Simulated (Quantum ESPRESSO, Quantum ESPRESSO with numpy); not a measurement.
# BAs under biaxial strain, [001] free, part 2 of 2

How do the gap, the valleys and the masses of BAs change in a film strained to its substrate, grown along [001]? The cell was relaxed beforehand at this level; its volume lies 2.0 % over that of the starting entry.

Quantum ESPRESSO 7.5; DFT PBE, scalar-relativistic, plane waves, PseudoDojo norm-conserving pseudopotentials, table sr-pbe-0.4.1-standard.

So far, gap (eV): step 4 (band edges, strain +0 %) 1.21; step 6 (strain -0.005) 1.15; step 8 (strain 0.005) 1.11; step 10 (strain -0.01) 1.09; step 12 (strain 0.01) 1.01.

## (14) Band edges, strain -1.5 %

The input, bands.in:

```
&control
  verbosity = 'high'
   calculation = 'bands'
   prefix = 'x'
   outdir = './tmp'
   pseudo_dir = './pseudo'
/
&system
  nbnd = 17
   ibrav = 0
   nat = 2
   ntyp = 2
   ecutwfc = 84.0
   occupations = 'smearing'
   smearing = 'gaussian'
   degauss = 0.001
/
&electrons
  diago_full_acc = .true.
  diago_thr_init = 1.0d-9
   conv_thr = 1.0d-10
   mixing_beta = 0.7
   electron_maxstep = 100
/
ATOMIC_SPECIES
 B      10.8100  B.upf
 As     74.9216  As.upf
CELL_PARAMETERS angstrom
     0.000000000    2.368320956    2.421735197
     2.368320956    0.000000000    2.421735197
     2.368320956    2.368320956    0.000000000
ATOMIC_POSITIONS crystal
 B      0.000000000   0.000000000   0.000000000
 As     0.750000000   0.750000000   0.750000000
K_POINTS crystal
 212
   0.000000000  0.399033341  0.399033341 1
   0.000000000  0.414110540  0.414110540 1
   0.015077199  0.399033341  0.414110540 1
   0.015417245  0.414450586  0.399033341 1
   0.010661190  0.409694531  0.420355721 1
  -0.010661190  0.409694531  0.399033341 1
   0.010901639  0.420596169  0.409694531 1
  -0.010901639  0.398792892  0.409694531 1
      [... 204 more points cut here ...]
```

Run with:

```
> OMP_NUM_THREADS=1 mpirun -n 4 pw.x -nk 4 -in bands.in > bands.out
```

Run time: 13 s. Hardware: 4 MPI ranks of INTEL XEON PLATINUM 8581C at 2.30GHz (Emerald Rapids), shared host; peak memory 0.12 GiB; 51 s of CPU time.

Principal masses from central differences at 0.008 and 0.03 1/Å; none where several bands meet, where no mass tensor could be fitted or where the gap at the point is too small for a parabola; 0.04 and 0.08 1/Å away from Γ, extrapolated to zero step, since the plane-wave count jumps with k; further search points (duplicates, points on the flank of a listed extremum, points without a mass tensor) are left out. Band extrema:

```
      band          point       k1       k2     k3  valleys in the zone  degeneracy  E - E_VBM (eV)  direct gap there (eV)  m1 (m_e)  m2 (m_e)  m3 (m_e)  DOS mass of one valley (m_e)  conductivity mass (m_e)  non-parabolicity (1/eV)
conduction    (0,0.4,0.4)        0    0.399  0.399                    4           1           1.023                  4.995     0.214     0.217      1.09                          0.37                    0.294                        -
conduction  (-0.4,-0.4,0)  -0.3993  -0.3993      0                    2           1           1.313                  5.106     0.214     0.214      1.12                         0.371                    0.293                        -
   valence              Γ        0        0      0                    1           2               0                  3.177         -         -         -                             -                        -                        -
```

The gap is 1.023 eV, -191 meV against the first member of the series.

## (15) Cell, strain +1.5 %

The cell differs from the one that the last finished run ended in (a 3.387 → 3.414 Å, b 3.387 → 3.414 Å, c 3.349 → 3.451 Å, α 60.4 → 59.6°, β 60.4 → 59.6°, γ 59.3 → 60.7°).

The input, scf.in:

```
&control
   calculation = 'scf'
   prefix = 'x'
   outdir = './tmp'
   pseudo_dir = './pseudo'
   tprnfor = .true.
   tstress = .true.
/
&system
   ibrav = 0
   nat = 2
   ntyp = 2
   ecutwfc = 84.0
   occupations = 'smearing'
   smearing = 'gaussian'
   degauss = 0.001
/
&electrons
   conv_thr = 1.0d-10
   mixing_beta = 0.7
   electron_maxstep = 100
/
ATOMIC_SPECIES
 B      10.8100  B.upf
 As     74.9216  As.upf
CELL_PARAMETERS angstrom
     0.000000000    2.440452558    2.387362997
     2.440452558    0.000000000    2.387362997
     2.440452558    2.440452558    0.000000000
ATOMIC_POSITIONS crystal
 B      0.000000000   0.000000000   0.000000000
 As     0.750000000   0.750000000   0.750000000
K_POINTS automatic
 8 8 8 0 0 0
```

Run with:

```
> OMP_NUM_THREADS=1 mpirun -n 4 pw.x -nk 4 -in scf.in > scf.out
```

Wall time 5.5 s (4 MPI ranks); peak memory 0.12 GiB.

With a free strain of -0.71 %, built into this cell, the stress on the free axis is gone.

## (16) Band edges, strain +1.5 %

The input, bands.in:

```
&control
  verbosity = 'high'
   calculation = 'bands'
   prefix = 'x'
   outdir = './tmp'
   pseudo_dir = './pseudo'
/
&system
  nbnd = 17
   ibrav = 0
   nat = 2
   ntyp = 2
   ecutwfc = 84.0
   occupations = 'smearing'
   smearing = 'gaussian'
   degauss = 0.001
/
&electrons
  diago_full_acc = .true.
  diago_thr_init = 1.0d-9
   conv_thr = 1.0d-10
   mixing_beta = 0.7
   electron_maxstep = 100
/
ATOMIC_SPECIES
 B      10.8100  B.upf
 As     74.9216  As.upf
CELL_PARAMETERS angstrom
     0.000000000    2.440452558    2.387362997
     2.440452558    0.000000000    2.387362997
     2.440452558    2.440452558    0.000000000
ATOMIC_POSITIONS crystal
 B      0.000000000   0.000000000   0.000000000
 As     0.750000000   0.750000000   0.750000000
K_POINTS crystal
 212
   0.000000000  0.397503178  0.397503178 1
   0.000000000  0.413039581  0.413039581 1
   0.015536404  0.397503178  0.413039581 1
   0.015198425  0.412701603  0.397503178 1
   0.010985896  0.408489074  0.419474970 1
  -0.010985896  0.408489074  0.397503178 1
   0.010746909  0.419235983  0.408489074 1
  -0.010746909  0.397742165  0.408489074 1
      [... 204 more points cut here ...]
```

Run with:

```
> OMP_NUM_THREADS=1 mpirun -n 4 pw.x -nk 4 -in bands.in > bands.out
```

Run time: 15 s. Hardware: 4 MPI ranks; peak memory 0.12 GiB.

Principal masses from central differences at 0.008 and 0.03 1/Å; none where several bands meet, where no mass tensor could be fitted or where the gap at the point is too small for a parabola; 0.04 and 0.08 1/Å away from Γ, extrapolated to zero step, since the plane-wave count jumps with k; further search points (duplicates, points on the flank of a listed extremum, points without a mass tensor) are left out. Band extrema:

```
      band          point      k1      k2      k3  valleys in the zone  degeneracy  E - E_VBM (eV)  direct gap there (eV)  m1 (m_e)  m2 (m_e)  m3 (m_e)  DOS mass of one valley (m_e)  conductivity mass (m_e)  non-parabolicity (1/eV)
conduction    (0,0.4,0.4)       0  0.3975  0.3975                    4           1           1.196                  4.914     0.215     0.219      1.11                         0.374                    0.297                        -
conduction  (-0.4,-0.4,0)  -0.397  -0.397       0                    2           1          0.9169                  4.846     0.219     0.219      1.07                         0.372                    0.298                        -
   valence              Γ       0       0       0                    1           1               0                  3.011     0.207     0.228     0.228                          0.22                     0.22                        -
```

The gap is 0.917 eV, -297 meV against the first member of the series.

## (17) Cell, strain -2 %

The cell differs from the one that the last finished run ended in (a 3.414 → 3.383 Å, b 3.414 → 3.383 Å, c 3.451 → 3.332 Å, α 59.6 → 60.5°, β 59.6 → 60.5°, γ 60.7 → 59.0°).

Changes to scf.in since step 15:

```diff
@@ -26,5 +26,5 @@
 CELL_PARAMETERS angstrom
-     0.000000000    2.440452558    2.387362997
-     2.440452558    0.000000000    2.387362997
-     2.440452558    2.440452558    0.000000000
+     0.000000000    2.356299022    2.427453660
+     2.356299022    0.000000000    2.427453660
+     2.356299022    2.356299022    0.000000000
 ATOMIC_POSITIONS crystal
```

Run with:

```
> OMP_NUM_THREADS=1 mpirun -n 4 pw.x -nk 4 -in scf.in > scf.out
```

Elapsed: 5.7 s, on 4 MPI ranks; peak memory 0.12 GiB; 22 s of CPU time.

With a free strain of +0.96 %, built into this cell, the stress on the free axis is gone.

## (18) Band edges, strain -2 %

The input, bands.in:

```
&control
  verbosity = 'high'
   calculation = 'bands'
   prefix = 'x'
   outdir = './tmp'
   pseudo_dir = './pseudo'
/
&system
  nbnd = 17
   ibrav = 0
   nat = 2
   ntyp = 2
   ecutwfc = 84.0
   occupations = 'smearing'
   smearing = 'gaussian'
   degauss = 0.001
/
&electrons
  diago_full_acc = .true.
  diago_thr_init = 1.0d-9
   conv_thr = 1.0d-10
   mixing_beta = 0.7
   electron_maxstep = 100
/
ATOMIC_SPECIES
 B      10.8100  B.upf
 As     74.9216  As.upf
CELL_PARAMETERS angstrom
     0.000000000    2.356299022    2.427453660
     2.356299022    0.000000000    2.427453660
     2.356299022    2.356299022    0.000000000
ATOMIC_POSITIONS crystal
 B      0.000000000   0.000000000   0.000000000
 As     0.750000000   0.750000000   0.750000000
K_POINTS crystal
 212
   0.000000000  0.399365784  0.399365784 1
   0.000000000  0.414366450  0.414366450 1
   0.015000665  0.399365784  0.414366450 1
   0.015453650  0.414819434  0.399365784 1
   0.010607072  0.409972857  0.420579929 1
  -0.010607072  0.409972857  0.399365784 1
   0.010927381  0.420900237  0.409972857 1
  -0.010927381  0.399045476  0.409972857 1
      [... 204 more points cut here ...]
```

Run with:

```
> OMP_NUM_THREADS=1 mpirun -n 4 pw.x -nk 4 -in bands.in > bands.out
```

Wall time 13 s (4 MPI ranks); peak memory 0.12 GiB; 50 s of CPU time.

Principal masses from central differences at 0.008 and 0.03 1/Å; none where several bands meet, where no mass tensor could be fitted or where the gap at the point is too small for a parabola; 0.04 and 0.08 1/Å away from Γ, extrapolated to zero step, since the plane-wave count jumps with k; further search points (duplicates, points on the flank of a listed extremum, points without a mass tensor) are left out. Band extrema:

```
      band          point       k1       k2      k3  valleys in the zone  degeneracy  E - E_VBM (eV)  direct gap there (eV)  m1 (m_e)  m2 (m_e)  m3 (m_e)  DOS mass of one valley (m_e)  conductivity mass (m_e)  non-parabolicity (1/eV)
conduction    (0,0.4,0.4)        0   0.3994  0.3994                    4           1          0.9576                  5.002     0.213     0.218      1.08                         0.369                    0.294                        -
conduction  (-0.4,-0.4,0)  -0.3997  -0.3997       0                    2           1           1.346                  5.149     0.213     0.213      1.13                         0.371                    0.292                        -
   valence              Γ        0        0       0                    1           2               0                  3.148         -         -         -                             -                        -                        -
```

The gap is 0.958 eV, -256 meV against the first member of the series.

## (19) Cell, strain +2 %

The cell differs from the one that the last finished run ended in (a 3.383 → 3.419 Å, b 3.383 → 3.419 Å, c 3.332 → 3.468 Å, α 60.5 → 59.5°, β 60.5 → 59.5°, γ 59.0 → 61.0°).

Changes to scf.in since step 17:

```diff
@@ -26,5 +26,5 @@
 CELL_PARAMETERS angstrom
-     0.000000000    2.356299022    2.427453660
-     2.356299022    0.000000000    2.427453660
-     2.356299022    2.356299022    0.000000000
+     0.000000000    2.452474492    2.381618209
+     2.452474492    0.000000000    2.381618209
+     2.452474492    2.452474492    0.000000000
 ATOMIC_POSITIONS crystal
```

Run with:

```
> OMP_NUM_THREADS=1 mpirun -n 4 pw.x -nk 4 -in scf.in > scf.out
```

It took 5.4 s on 4 MPI ranks; peak memory 0.12 GiB; 21 s of CPU time.

With a free strain of -0.95 %, built into this cell, the stress on the free axis is gone.

## (20) Band edges, strain +2 %

The input, bands.in:

```
&control
  verbosity = 'high'
   calculation = 'bands'
   prefix = 'x'
   outdir = './tmp'
   pseudo_dir = './pseudo'
/
&system
  nbnd = 17
   ibrav = 0
   nat = 2
   ntyp = 2
   ecutwfc = 84.0
   occupations = 'smearing'
   smearing = 'gaussian'
   degauss = 0.001
/
&electrons
  diago_full_acc = .true.
  diago_thr_init = 1.0d-9
   conv_thr = 1.0d-10
   mixing_beta = 0.7
   electron_maxstep = 100
/
ATOMIC_SPECIES
 B      10.8100  B.upf
 As     74.9216  As.upf
CELL_PARAMETERS angstrom
     0.000000000    2.452474492    2.381618209
     2.452474492    0.000000000    2.381618209
     2.452474492    2.452474492    0.000000000
ATOMIC_POSITIONS crystal
 B      0.000000000   0.000000000   0.000000000
 As     0.750000000   0.750000000   0.750000000
K_POINTS crystal
 212
   0.000000000  0.397331339  0.397331339 1
   0.000000000  0.412944276  0.412944276 1
   0.015612938  0.397331339  0.412944276 1
   0.015161852  0.412493191  0.397331339 1
   0.011040014  0.408371353  0.419411367 1
  -0.011040014  0.408371353  0.397331339 1
   0.010721049  0.419092401  0.408371353 1
  -0.010721049  0.397650304  0.408371353 1
      [... 204 more points cut here ...]
```

Run with:

```
> OMP_NUM_THREADS=1 mpirun -n 4 pw.x -nk 4 -in bands.in > bands.out
```

The job ended after 15 s (4 MPI ranks; peak memory 0.12 GiB; 59 s of CPU time).

Principal masses from central differences at 0.008 and 0.03 1/Å; none where several bands meet, where no mass tensor could be fitted or where the gap at the point is too small for a parabola; 0.04 and 0.08 1/Å away from Γ, extrapolated to zero step, since the plane-wave count jumps with k; further search points (duplicates, points on the flank of a listed extremum, points without a mass tensor) are left out. Band extrema:

```
      band          point       k1       k2      k3  valleys in the zone  degeneracy  E - E_VBM (eV)  direct gap there (eV)  m1 (m_e)  m2 (m_e)  m3 (m_e)  DOS mass of one valley (m_e)  conductivity mass (m_e)  non-parabolicity (1/eV)
conduction    (0,0.4,0.4)        0   0.3973  0.3973                    4           1           1.191                  4.894     0.215      0.22      1.11                         0.374                    0.297                        -
conduction  (-0.4,-0.4,0)  -0.3965  -0.3965       0                    2           1          0.8216                  4.802      0.22      0.22      1.07                         0.372                    0.299                        -
   valence              Γ        0        0       0                    1           1               0                   2.93     0.203     0.225     0.225                         0.217                    0.217                        -
```

The gap is 0.822 eV, -392 meV against the first member of the series.

## (21) The series

This step: DFT PBE, scalar-relativistic, plane waves, PseudoDojo norm-conserving pseudopotentials, table sr-pbe-0.4.1-standard (Quantum ESPRESSO with numpy post-processing).

In-plane strain imposed, axis 001 free. Series, by row:

```
imposed strain  strain of the first free axis  strain of the second free axis  pressure (GPa)  volume (Å³/atom)  gap (eV)  VBM            CBM  electron conductivity mass (m_e)  hole conductivity mass (m_e)  next valence level below the top (eV)  next conduction valley above the bottom (eV)
         -0.02                        0.00959                               -            4.34             13.48    0.9576    Γ    (0,0.4,0.4)                             0.294                             -                                      -                                        0.3887
        -0.015                        0.00722                               -            3.19             13.58     1.023    Γ    (0,0.4,0.4)                             0.294                             -                                      -                                        0.2902
         -0.01                        0.00484                               -            2.09             13.69     1.088    Γ    (0,0.4,0.4)                             0.294                             -                                      -                                        0.1927
        -0.005                        0.00245                               -            1.03             13.79     1.151    Γ    (0,0.4,0.4)                             0.295                             -                                 0.0725                                        0.0962
             0                        1.30e-4                               -               0              13.9     1.214    Γ    (0,0.4,0.4)                             0.295                         0.387                                      -                                             -
         0.005                       -0.00231                               -           -0.97             14.01     1.114    Γ  (-0.4,-0.4,0)                             0.296                         0.228                                 0.0691                                        0.0934
          0.01                       -0.00469                               -           -1.92             14.11     1.014    Γ  (-0.4,-0.4,0)                             0.297                         0.223                                      -                                        0.1865
         0.015                       -0.00708                               -           -2.82             14.22    0.9169    Γ  (-0.4,-0.4,0)                             0.298                          0.22                                      -                                        0.2786
          0.02                       -0.00947                               -            -3.7             14.32    0.8216    Γ  (-0.4,-0.4,0)                             0.299                         0.217                                      -                                        0.3697
```

## (22) Summary of results

| Property | Result |
| --- | --- |
| strain -2 % | gap 0.958 eV, electron conductivity mass 0.294 mₑ |
| strain -1.5 % | gap 1.023 eV, electron conductivity mass 0.294 mₑ |
| strain -1 % | gap 1.088 eV, electron conductivity mass 0.294 mₑ |
| strain -0.5 % | gap 1.151 eV, electron conductivity mass 0.295 mₑ |
| strain +0 % | gap 1.214 eV, electron conductivity mass 0.295 mₑ |
| strain +0.5 % | gap 1.114 eV, electron conductivity mass 0.296 mₑ |
| strain +1 % | gap 1.014 eV, electron conductivity mass 0.297 mₑ |
| strain +1.5 % | gap 0.917 eV, electron conductivity mass 0.298 mₑ |
| strain +2 % | gap 0.822 eV, electron conductivity mass 0.299 mₑ |

In words: Under compression the gap changes by -128 meV for each per cent of compression (line through 5 points, worst residual 1 meV). Under tension the gap changes by -196 meV for each per cent of tension (line through 5 points, worst residual 2 meV). At small strain the free axis responds with -0.48 times the imposed strain, which is −2C12/C11 in a cubic crystal. The strain splits the valence top: the next level lies 72 meV below it at -0.5 % and 69 meV below it at +0.5 %. Without spin–orbit coupling, spacings that are not well above its splitting, and the hole masses, are not those of the real crystal. The structure type is kept, and no dislocations or phase changes relieve the strain. The electron mass in the table averages three directions; which valleys are lowest decides the masses in and across the plane. Masses in the series are curvatures where the edge is a single band and thermal averages where it is degenerate or crowded, so they are not all alike in kind. Semilocal functionals usually give gaps that are too small, and light masses that are too light along with them. Spin–orbit coupling is left out, which can shift and split bands of the heavier elements.

[Launcher and loader lines and one remark on files are left out of these logs.]

[Logs are printed without paths, hosts, clocks, repeated set-up lines and the standing remarks that a program may print on its own settings, such as how far it seeks lower states.]

[Hosts, paths, dates, database ids (printed as entryN), source tags and the programs' standing remarks are cut or masked in the printed files.]
